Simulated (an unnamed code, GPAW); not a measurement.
**Accuracy in the optics of TlZnCl3 (model structure)**

Settings are changed, step by step, from a base run on TlZnCl3 (model structure). The structure is a model built here, which may or may not match a known phase. It was built so: All Mn replaced by Zn in the Pm-3m structure of MnTlCl3. The cell is first relaxed with the unnamed code.

Program: GPAW 26.7.0. Level of theory: DFT, RPBE, plane-wave PAW (GPAW data sets), scalar-relativistic, RPA, optical limit. Results are calculated unless marked as measured.

This is a report of a sequence of runs, with most program output left out.

## 1. Set-up

The structure is cubic, space group Pm-3m (No. 221). Conventional cell: a = 4.938 Å, b = 4.938 Å, c = 4.938 Å, α = 90.00°, β = 90.00°, γ = 90.00°. Tl has 12 Cl at 3.49 Å nearest. Nearest to Zn lie 6 Cl at 2.47 Å. Cl has 2 Zn at 2.47 Å nearest. All Mn replaced by Zn in the Pm-3m structure of MnTlCl3. Farther neighbours and most contacts between anions are not listed.

## 2. Relaxation

The structure was built or cut out here, so it is relaxed before any spectrum is computed.

This step: DFT, RPBE, plane-wave PAW, default files, scalar-relativistic, relaxation (unnamed code).

input.yaml

```yaml
crystal:
  lattice:
    - [4.93781558, 0.0, 0.0]
    - [0.0, 4.93781558, 0.0]
    - [0.0, 0.0, 4.93781558]
  atoms:
    - { symbol: Tl, position: [0.0, 0.0, 0.0] }
    - { symbol: Zn, position: [0.5, 0.5, 0.5] }
    - { symbol: Cl, position: [0.5, 0.0, 0.5] }
    - { symbol: Cl, position: [0.5, 0.5, 0.0] }
    - { symbol: Cl, position: [0.0, 0.5, 0.5] }
kpoints:
  mp_grid: { grid: [5, 5, 5] }
scf:
  occupations: { method: fermi_dirac, width: 0.05 }
hamiltonian:
  xc: rpbe
output:
  forces: true
  stress: true
relax:
  f_tol: 0.02
  max_steps: 50
  cell: {}
```

Command:

```bash
$ dft run input.yaml --threads 1 --pin off --max-ram 4096MiB --backend cpu --events-out ev --progress --plain --runs-dir out
```

Run time: 9.6 s. Hardware: 1 thread of Arm Neoverse V2, shared host; peak memory 0.38 GiB.

Relaxation path:

```csv
step,energy less that of the first step (eV),largest force component (eV/Å),pressure (GPa),volume (Å³)
1,0.0000,0.0000,3.38,120.39
2,-0.0929,0.0000,1.25,127.09
3,-0.1107,0.0000,0.18,131.40
4,-0.1110,0.0000,0.01,132.16
5*,-0.1139,0.0000,0.01,132.16
```

Relaxation steps marked * repeat the geometry before them on a plane-wave basis chosen anew for their cell, so energy and pressure can jump there.

The run keeps the 48 symmetry operations that it works with, so distortions that break them were not tested.

```csv
"conventional cell, symmetrised",before,after,change
a (Å),4.938,5.094,+3.2 %
b (Å),4.938,5.094,+3.2 %
c (Å),4.938,5.094,+3.2 %
volume (Å³/atom),24.08,26.43,+9.8 %
```

Final coordinates:

```cif
data_structure
_symmetry_space_group_name_H-M 'P 1'
_symmetry_Int_Tables_number 1
_cell_length_a 5.0937
_cell_length_b 5.0937
_cell_length_c 5.0937
_cell_angle_alpha 90.000
_cell_angle_beta 90.000
_cell_angle_gamma 90.000
_cell_volume 132.16
loop_
_atom_site_label
_atom_site_type_symbol
_atom_site_fract_x
_atom_site_fract_y
_atom_site_fract_z
_atom_site_occupancy
Tl1 Tl 0.00000 0.00000 0.00000 1
Zn2 Zn 0.50000 0.50000 0.50000 1
Cl3 Cl 0.50000 0.00000 0.50000 1
Cl4 Cl 0.50000 0.50000 0.00000 1
Cl5 Cl 0.00000 0.50000 0.50000 1
```

The relaxation ends with a pressure of 0.01 GPa.

## 3. Ground state

First the ground state: is it a metal or has it a gap?

This step: DFT, RPBE, plane-wave PAW (GPAW data sets), scalar-relativistic, ground state (GPAW 26.7.0).

gs.py

```python
from ase import Atoms
from ase.dft.bandgap import bandgap
from gpaw import GPAW, PW, FermiDirac

atoms = Atoms(['Tl', 'Zn', 'Cl', 'Cl', 'Cl'],
              cell=[[5.09369074, 0.00000000, 0.00000000],
                    [0.00000000, 5.09369074, 0.00000000],
                    [0.00000000, 0.00000000, 5.09369074]],
              scaled_positions=[[1.00000000, 0.00000000, 1.00000000],
                                [0.50000000, 0.50000000, 0.50000000],
                                [0.50000000, 1.00000000, 0.50000000],
                                [0.50000000, 0.50000000, 0.00000000],
                                [0.00000000, 0.50000000, 0.50000000]],
              pbc=[True, True, True])
atoms.calc = GPAW(mode=PW(500), xc='RPBE', kpts={'size': (5, 5, 5), 'gamma': True},
                  occupations=FermiDirac(0.05), maxiter=150, txt='gs.txt')
print('energy (eV)', atoms.get_potential_energy())
print('Fermi level (eV)', atoms.calc.get_fermi_level())
print('valence electrons', atoms.calc.get_number_of_electrons())
print('gap (eV)', bandgap(atoms.calc, output=None)[0])
print('direct gap (eV)', bandgap(atoms.calc, direct=True, output=None)[0])
atoms.calc.write('gs.gpw')
```

Command:

```bash
$ OMP_NUM_THREADS=1 python gs.py
```

Read-outs, printed or worked out from the files:

- energy: -12.83 eV
- Fermi energy: 2.138 eV
- gap on the k-mesh: 1.475 eV
- direct gap on the mesh: 1.954 eV
- electrons: 46

There is a gap, 1.47 eV on this mesh (points off the mesh can give less), so no carriers' term is needed.

## 4. Bands for the response

The response needs many more empty bands than the density does.

This step: DFT, RPBE, plane-wave PAW (GPAW data sets), scalar-relativistic, bands at fixed density (GPAW 26.7.0).

nscf.py

```python
from ase.dft.bandgap import bandgap
from gpaw import GPAW, FermiDirac

calc = GPAW('gs.gpw').fixed_density(kpts={'size': (6, 6, 6), 'gamma': True}, nbands=72, convergence={'bands': 66},
                                    occupations=FermiDirac(0.001), txt='nscf.txt')
print('gap (eV)', bandgap(calc, output=None)[0])
print('direct gap (eV)', bandgap(calc, direct=True, output=None)[0])
print('top band over the Fermi level (eV)', min(calc.get_eigenvalues(kpt=k)[65] for k in range(len(calc.get_ibz_k_points()))) - calc.get_fermi_level())
calc.write('full.gpw', mode='all')
```

Command:

```bash
$ OMP_NUM_THREADS=1 python nscf.py
```

This step gave:

```
gap on the k-mesh : 1.400 eV
```

## 5. Dielectric function, RPA

Transitions between filled and empty bands, summed over the zone, give the optical response, so mesh, band count and broadening shape it.

The induced potential is part of this response.

This step: DFT, RPBE, plane-wave PAW (GPAW data sets), scalar-relativistic, RPA, optical limit (GPAW 26.7.0).

df.py

```python
from gpaw.response.df import DielectricFunction

df = DielectricFunction('full.gpw', frequencies={'type': 'nonlinear', 'domega0': 0.03, 'omega2': 8},
                        ecut=50,
                        eta=0.05,
                        nbands=66,
                        txt='df.txt')
for direction in ['x']:
    df.get_dielectric_function(xc='RPA', direction=direction, filename=f'df_{direction}.csv')
```

Command:

```bash
$ OMP_NUM_THREADS=1 python df.py
```

This step gave:

* electronic dielectric constant ε∞, mean over x, y and z (by symmetry where fewer were run): 3.856
* centre of weight of the strongest loss peak in the window: 17.49 eV

The Im ε, E ∥ x has structure finer than the step of the table below, so its rows give means over 1 eV, whole bins alone (the curve runs from 0 to 19.9 eV). Peaks (eV: height): 4.1: 2.66, 4.8: 3.49, 5.4: 7.99, 6.2: 6.60, 7.4: 3.35, 8.6: 2.25, 10.2: 5.52.

Sum at mesh points, not converged in k; values under the direct gap are tails of Lorentzian lines. Table of Im ε, E ∥ x by photon energy; means over each step:

```csv
photon energy (eV),"Im ε, E ∥ x"
1,0.0143
2,0.241
3,1.04
4,1.07
5,3.53
6,5.47
7,3.63
8,1.48
9,1.42
10,2.81
11,1.81
12,1.63
13,1.12
14,1.19
15,1.58
16,1.43
17,0.600
18,0.541
19,0.488
```

## 6. Local-field cutoff, 20 eV

Local fields come from the short-wavelength part of the response; the cutoff sets how many plane waves describe it.

df.py: that of step 5 with these lines changed.

```diff
@@ -3,3 +3,3 @@
 df = DielectricFunction('full.gpw', frequencies={'type': 'nonlinear', 'domega0': 0.03, 'omega2': 8},
-                        ecut=50,
+                        ecut=20,
                         eta=0.05,
```

Command:

```bash
$ OMP_NUM_THREADS=1 python df.py
```

This step gave:

- electronic dielectric constant ε∞, mean over x, y and z (by symmetry where fewer were run): 3.946

The local-field cutoff is low, so local fields may not be converged.

The Im ε has structure finer than the step of the table below, so its rows give means over 1 eV, whole bins alone (the curve runs from 0 to 19.9 eV). Peaks (eV: height): base run 4.1: 2.66, 4.8: 3.49, 5.4: 7.99, 6.2: 6.60, 7.4: 3.35, 8.6: 2.25, 10.2: 5.52; local-field cutoff, 20 eV 4.1: 2.69, 4.8: 3.45, 5.4: 8.32, 6.1: 7.03, 7.4: 3.27, 8.6: 2.43, 10.2: 6.50.

The runs together. Im ε against photon energy; means over each step:

```csv
photon energy (eV),base run,"local-field cutoff, 20 eV"
1,0.0143,0.0144
2,0.241,0.241
3,1.04,1.04
4,1.07,1.07
5,3.53,3.63
6,5.47,5.62
7,3.63,3.39
8,1.48,1.51
9,1.42,1.56
10,2.81,3.47
11,1.81,1.98
12,1.63,1.75
13,1.12,1.28
14,1.19,1.38
15,1.58,1.81
16,1.43,1.28
17,0.600,0.623
18,0.541,0.553
19,0.488,0.545
```

ε∞ goes from 3.86 to 3.95.

## 7. Fewer bands

Transitions reach only as high as the empty bands summed, and the bands left out also lower the static response.

df.py

```python
from gpaw.response.df import DielectricFunction

df = DielectricFunction('full.gpw', frequencies={'type': 'nonlinear', 'domega0': 0.03, 'omega2': 8},
                        ecut=50,
                        eta=0.05,
                        nbands=37,
                        txt='df.txt')
for direction in ['x']:
    df.get_dielectric_function(xc='RPA', direction=direction, filename=f'df_{direction}.csv')
```

Command:

```bash
$ OMP_NUM_THREADS=1 python df.py
```

This step gave:

```
electronic dielectric constant ε∞, mean over x, y and z (by symmetry where fewer were run) : 3.761
```

The runs together. The Im ε by photon energy; read off at these points:

```csv
photon energy (eV),base run,fewer bands
0.00,0,0
0.50,0.00533,0.00527
1.00,0.0127,0.0125
1.50,0.0315,0.0310
2.00,0.662,0.651
2.50,0.655,0.633
3.00,1.20,1.17
3.50,0.208,0.205
4.00,1.14,1.10
4.50,1.26,1.24
5.00,2.47,2.44
5.42,7.87,7.80
5.50,5.68,5.63
5.61,5.98,5.93
6.00,4.92,4.82
6.18,6.56,6.48
6.50,5.56,5.58
7.00,3.29,3.52
7.50,2.77,2.87
8.00,1.97,-
8.50,1.53,-
9.00,1.40,-
9.50,1.23,-
10.00,2.24,-
10.24,5.49,-
10.50,2.32,-
11.00,1.73,-
11.50,1.62,-
12.00,1.61,-
12.50,1.37,-
13.00,0.935,-
13.50,1.23,-
14.00,1.22,-
14.50,1.13,-
15.00,1.52,-
15.50,2.16,-
16.00,1.48,-
16.50,0.675,-
17.00,0.552,-
17.50,0.588,-
18.00,0.526,-
18.50,0.496,-
19.00,0.477,-
19.50,0.502,-
```

ε∞ goes from 3.86 to 3.76.

## 8. Another setting tried

In this try the input is made faulty on purpose, to show what that does.

df.py: that of step 7 with these lines changed.

```diff
@@ -5,5 +5,5 @@
                         eta=0.05,
-                        nbands=37,
+                        nbands=66,
                         txt='df.txt')
-for direction in ['x']:
+for direction in ['w']:
     df.get_dielectric_function(xc='RPA', direction=direction, filename=f'df_{direction}.csv')
```

Command:

```bash
$ OMP_NUM_THREADS=1 python df.py
```

The run ended with an error.

The fault put into the input: a direction that is no axis.

The cure is to go back to the base run's input.

## 9. Bootstrap kernel with scissors of 2 eV

The bootstrap kernel takes its long-range strength from the dielectric function itself, with no typed parameter.

This step: DFT, RPBE, plane-wave PAW (GPAW data sets), scalar-relativistic, linear-response TDDFT with the bootstrap kernel, optical limit (GPAW 26.7.0).

df.py

```python
from gpaw.response.df import DielectricFunction

df = DielectricFunction('full.gpw', frequencies={'type': 'nonlinear', 'domega0': 0.03, 'omega2': 8},
                        ecut=50,
                        eta=0.05,
                        nbands=66,
                        eshift=2,
                        txt='df.txt')
for direction in ['x']:
    df.get_dielectric_function(xc='Bootstrap', direction=direction, filename=f'df_{direction}.csv')
```

Command:

```bash
$ OMP_NUM_THREADS=1 python df.py
```

Numbers from this step:

- electronic dielectric constant ε∞, mean over x, y and z (by symmetry where fewer were run): 3.863

The Im ε has structure finer than the step of the table below, so its rows give means over 0.5 eV, whole bins alone (the curve runs from 0 to 19.9 eV). Peaks (eV: height): base run 4.11: 2.66, 4.84: 3.49, 5.42: 7.99, 6.18: 6.60, 7.44: 3.35, 8.64: 2.25, 10.24: 5.52; bootstrap kernel with scissors of 2 eV 4.56: 3.54, 5.08: 3.54, 6.12: 6.34, 6.76: 9.48, 7.27: 14.6, 12.18: 5.05.

The runs together. The Im ε by photon energy; means over each step:

```csv
photon energy (eV),base run,bootstrap kernel with scissors of 2 eV
0.5,0.00541,0.00271
1.0,0.0130,0.00565
1.5,0.0376,0.00915
2.0,0.338,0.0137
2.5,0.642,0.0205
3.0,1.30,0.0331
3.5,0.433,0.0837
4.0,1.42,0.692
4.5,1.36,1.45
5.0,2.93,2.67
5.5,6.05,0.877
6.0,5.43,3.65
6.5,5.42,4.19
7.0,3.39,9.32
7.5,2.19,7.69
8.0,1.36,5.75
8.5,1.58,4.02
9.0,1.33,2.12
9.5,1.34,1.75
10.0,2.91,1.22
10.5,2.93,1.63
11.0,1.87,1.34
11.5,1.66,1.76
12.0,1.65,3.68
12.5,1.29,2.04
13.0,1.07,1.64
13.5,1.16,1.48
14.0,1.20,1.45
14.5,1.21,1.13
15.0,1.50,0.973
15.5,2.04,1.11
16.0,1.47,1.18
16.5,0.703,1.20
17.0,0.588,1.54
17.5,0.591,1.78
18.0,0.540,1.07
18.5,0.512,0.566
19.0,0.468,0.517
19.5,0.485,0.530
```

ε∞ stays at 3.86. Kernel and scissors change together here, so their effects are mixed.

## 10. Broadening, 0.02 eV

Only the lines' width or shape changes, not the transitions.

This step: DFT, RPBE, plane-wave PAW (GPAW data sets), scalar-relativistic, RPA, optical limit (GPAW 26.7.0).

df.py

```python
from gpaw.response.df import DielectricFunction

df = DielectricFunction('full.gpw', frequencies={'type': 'nonlinear', 'domega0': 0.03, 'omega2': 8},
                        ecut=50,
                        eta=0.02,
                        nbands=66,
                        txt='df.txt')
for direction in ['x']:
    df.get_dielectric_function(xc='RPA', direction=direction, filename=f'df_{direction}.csv')
```

Command:

```bash
$ OMP_NUM_THREADS=1 python df.py
```

This step gave:

- electronic dielectric constant ε∞, mean over x, y and z (by symmetry where fewer were run): 3.857
- centre of weight of the strongest loss peak in the window: 17.43 eV

The Im ε has structure finer than the step of the table below, so its rows give means over 0.5 eV, whole bins alone (the curve runs from 0 to 19.9 eV). Peaks (eV: height): base run 4.11: 2.66, 4.84: 3.49, 5.42: 7.99, 6.18: 6.60, 7.44: 3.35, 8.64: 2.25, 10.24: 5.52; broadening, 0.02 eV 5.42: 9.91, 5.61: 6.96, 5.92: 6.34, 6.18: 7.31, 6.55: 6.33, 6.82: 6.06, 10.24: 6.48.

The runs together. The Im ε by photon energy; means over each step:

```csv
photon energy (eV),base run,"broadening, 0.02 eV"
0.5,0.00541,0.00216
1.0,0.0130,0.00521
1.5,0.0376,0.0152
2.0,0.338,0.338
2.5,0.642,0.643
3.0,1.30,1.39
3.5,0.433,0.307
4.0,1.42,1.47
4.5,1.36,1.20
5.0,2.93,2.84
5.5,6.05,6.37
6.0,5.43,5.49
6.5,5.42,5.49
7.0,3.39,3.39
7.5,2.19,2.19
8.0,1.36,1.29
8.5,1.58,1.60
9.0,1.33,1.28
9.5,1.34,1.27
10.0,2.91,2.97
10.5,2.93,3.02
11.0,1.87,1.87
11.5,1.66,1.63
12.0,1.65,1.66
12.5,1.29,1.25
13.0,1.07,1.05
13.5,1.16,1.16
14.0,1.20,1.20
14.5,1.21,1.19
15.0,1.50,1.49
15.5,2.04,2.11
16.0,1.47,1.49
16.5,0.703,0.668
17.0,0.588,0.576
17.5,0.591,0.586
18.0,0.540,0.536
18.5,0.512,0.509
19.0,0.468,0.460
19.5,0.485,0.485
```

ε∞ stays at 3.86 and the centre of weight of the strongest loss peak goes from 17.5 to 17.4 eV.

## 11. Result

Missteps, static runs and runs along another axis are left out of this table.

The series side by side:

```csv
no.,run,"electronic dielectric constant ε∞, mean over x, y and z (by symmetry where fewer were run)"
1,"dielectric function, RPA",3.856
2,"local-field cutoff, 20 eV",3.946
3,fewer bands,3.761
4,bootstrap kernel with scissors of 2 eV,3.863
5,"broadening, 0.02 eV",3.857
```

## 12. Outcome

| Property | Result |
| --- | --- |
| electronic dielectric constant ε∞, mean over x, y and z (by symmetry where fewer were run) (RPA) | 3.86 |
| centre of weight of the strongest loss peak in the window, first axis | 17.5 eV |

What this shows: ε∞, missteps apart, moves most in “fewer bands” (-2 %) and “local-field cutoff, 20 eV” (+2 %). It changes by under 1 % in “bootstrap kernel with scissors of 2 eV” and “broadening, 0.02 eV”. On the mesh the gap is 1.40 eV and the least direct gap 1.95 eV, so on this mesh the band edges lie at different points. Across the runs of step 11 the electronic dielectric constant ε∞, mean over x, y and z (by symmetry where fewer were run) runs from 3.76 (fewer bands) to 3.95 (local-field cutoff, 20 eV). In the base spectrum excitons and phonon-assisted transitions are missing; RPBE gaps are as a rule too small, which pulls the onset down and ε∞ up, while the missing spin-orbit coupling works the other way with such heavy atoms. Long-range and bootstrap kernels model the attraction of electron and hole only roughly. Spin-orbit coupling is left out although heavy atoms are present. In this version of GPAW the matrix elements of the optical limit are incomplete, which can lower ε − 1 by up to a tenth where first-row anions or d states rule, and shift it by more in d metals. In the base run the sum runs over mesh points 0.21 Å⁻¹ apart with no interpolation, so peaks are partly noise of the mesh and static values carry its error.

[Machine, clock and banner lines and Python warnings are left out of the logs.]

[Logs are printed without paths, hosts, clocks, repeated set-up lines and the standing remarks that a program may print on its own settings, such as how far it seeks lower states.]

[Hosts, paths, dates, database ids (printed as entryN), source tags and the programs' standing remarks are cut or masked in the printed files.]
